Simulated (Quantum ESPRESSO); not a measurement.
## PbF2 (Fluorocronite): pressure against volume, fitted and tested on a withheld row

The database entry behind the starting cell differs from later determinations by our own check (0.1 to 0.3 % short, probably kX units), so it need not match the best structure at ambient conditions.

System: PbF2 (Fluorocronite), 1 Pb and 2 F in the cell, space group Fm-3m. From the study “PbF2 (Fluorocronite): from Born charge to LO-TO splitting”.

Method: DFT LDA, scalar-relativistic, plane waves, PseudoDojo norm-conserving pseudopotentials (Quantum ESPRESSO 7.5). Settings shared by all rows: cutoff 92 Ry, 8×8×8 k-mesh, fixed occupations, SCF threshold 1.00e-12 Ry.

Each row is one run; the cell is scaled evenly and the fractional positions agree within 0.0002.

Results; the value marked ? is withheld (times on 4 MPI ranks of Arm Neoverse V2, shared host):

| volume (Å³/atom) | pressure (GPa) | time |
| --- | --- | --- |
| 15.372 | 6.31 | 12 s |
| 15.862 | ? | 11 s |
| 16.353 | 0.00 | 12 s |
| 16.844 | -2.43 | 11 s |
| 17.334 | -4.46 | 14 s |

Q: Choose a law, fit it, and give the withheld pressure (volume = 15.862 Å³/atom).

**Law.** The bulk modulus is B = −dP/d ln V, and it changes with volume, so the pressure is fitted as a parabola in u = ln(V/16.353). In symbols, P = c0 + c1 u + c2 u², with pressure in GPa.

**Fit.** Least squares on 4 rows gives c0 = 0.0062045, c1 = -88.8645 and c2 = 210.429.

| volume (Å³/atom) | u | computed | fit | computed − fit |
| --- | --- | --- | --- | --- |
| 15.372 | -0.061864 | 6.31 | 6.309 | 0.001 |
| 16.353 | 0 | 0.00 | 0.006 | -0.006 |
| 16.844 | 0.029583 | -2.43 | -2.439 | 0.009 |
| 17.334 | 0.058259 | -4.46 | -4.457 | -0.003 |

At V = 16.353, where u = 0, the slope gives B = −dP/d ln V = 88.9 GPa. The fit crosses zero pressure at u = 7.0e-5, V = 16.35 Å³/atom.

**Prediction.** At volume = 15.862 Å³/atom, u = -0.030485, so the law predicts 2.911 GPa. The computed value is 2.88 GPa, 0.031 below the prediction (1.1 % of it). The row lies between fitted rows, so this is an interpolation.

[Hosts, paths, dates, database ids (printed as entryN), source tags and the programs' standing remarks are cut or masked in the printed files.]
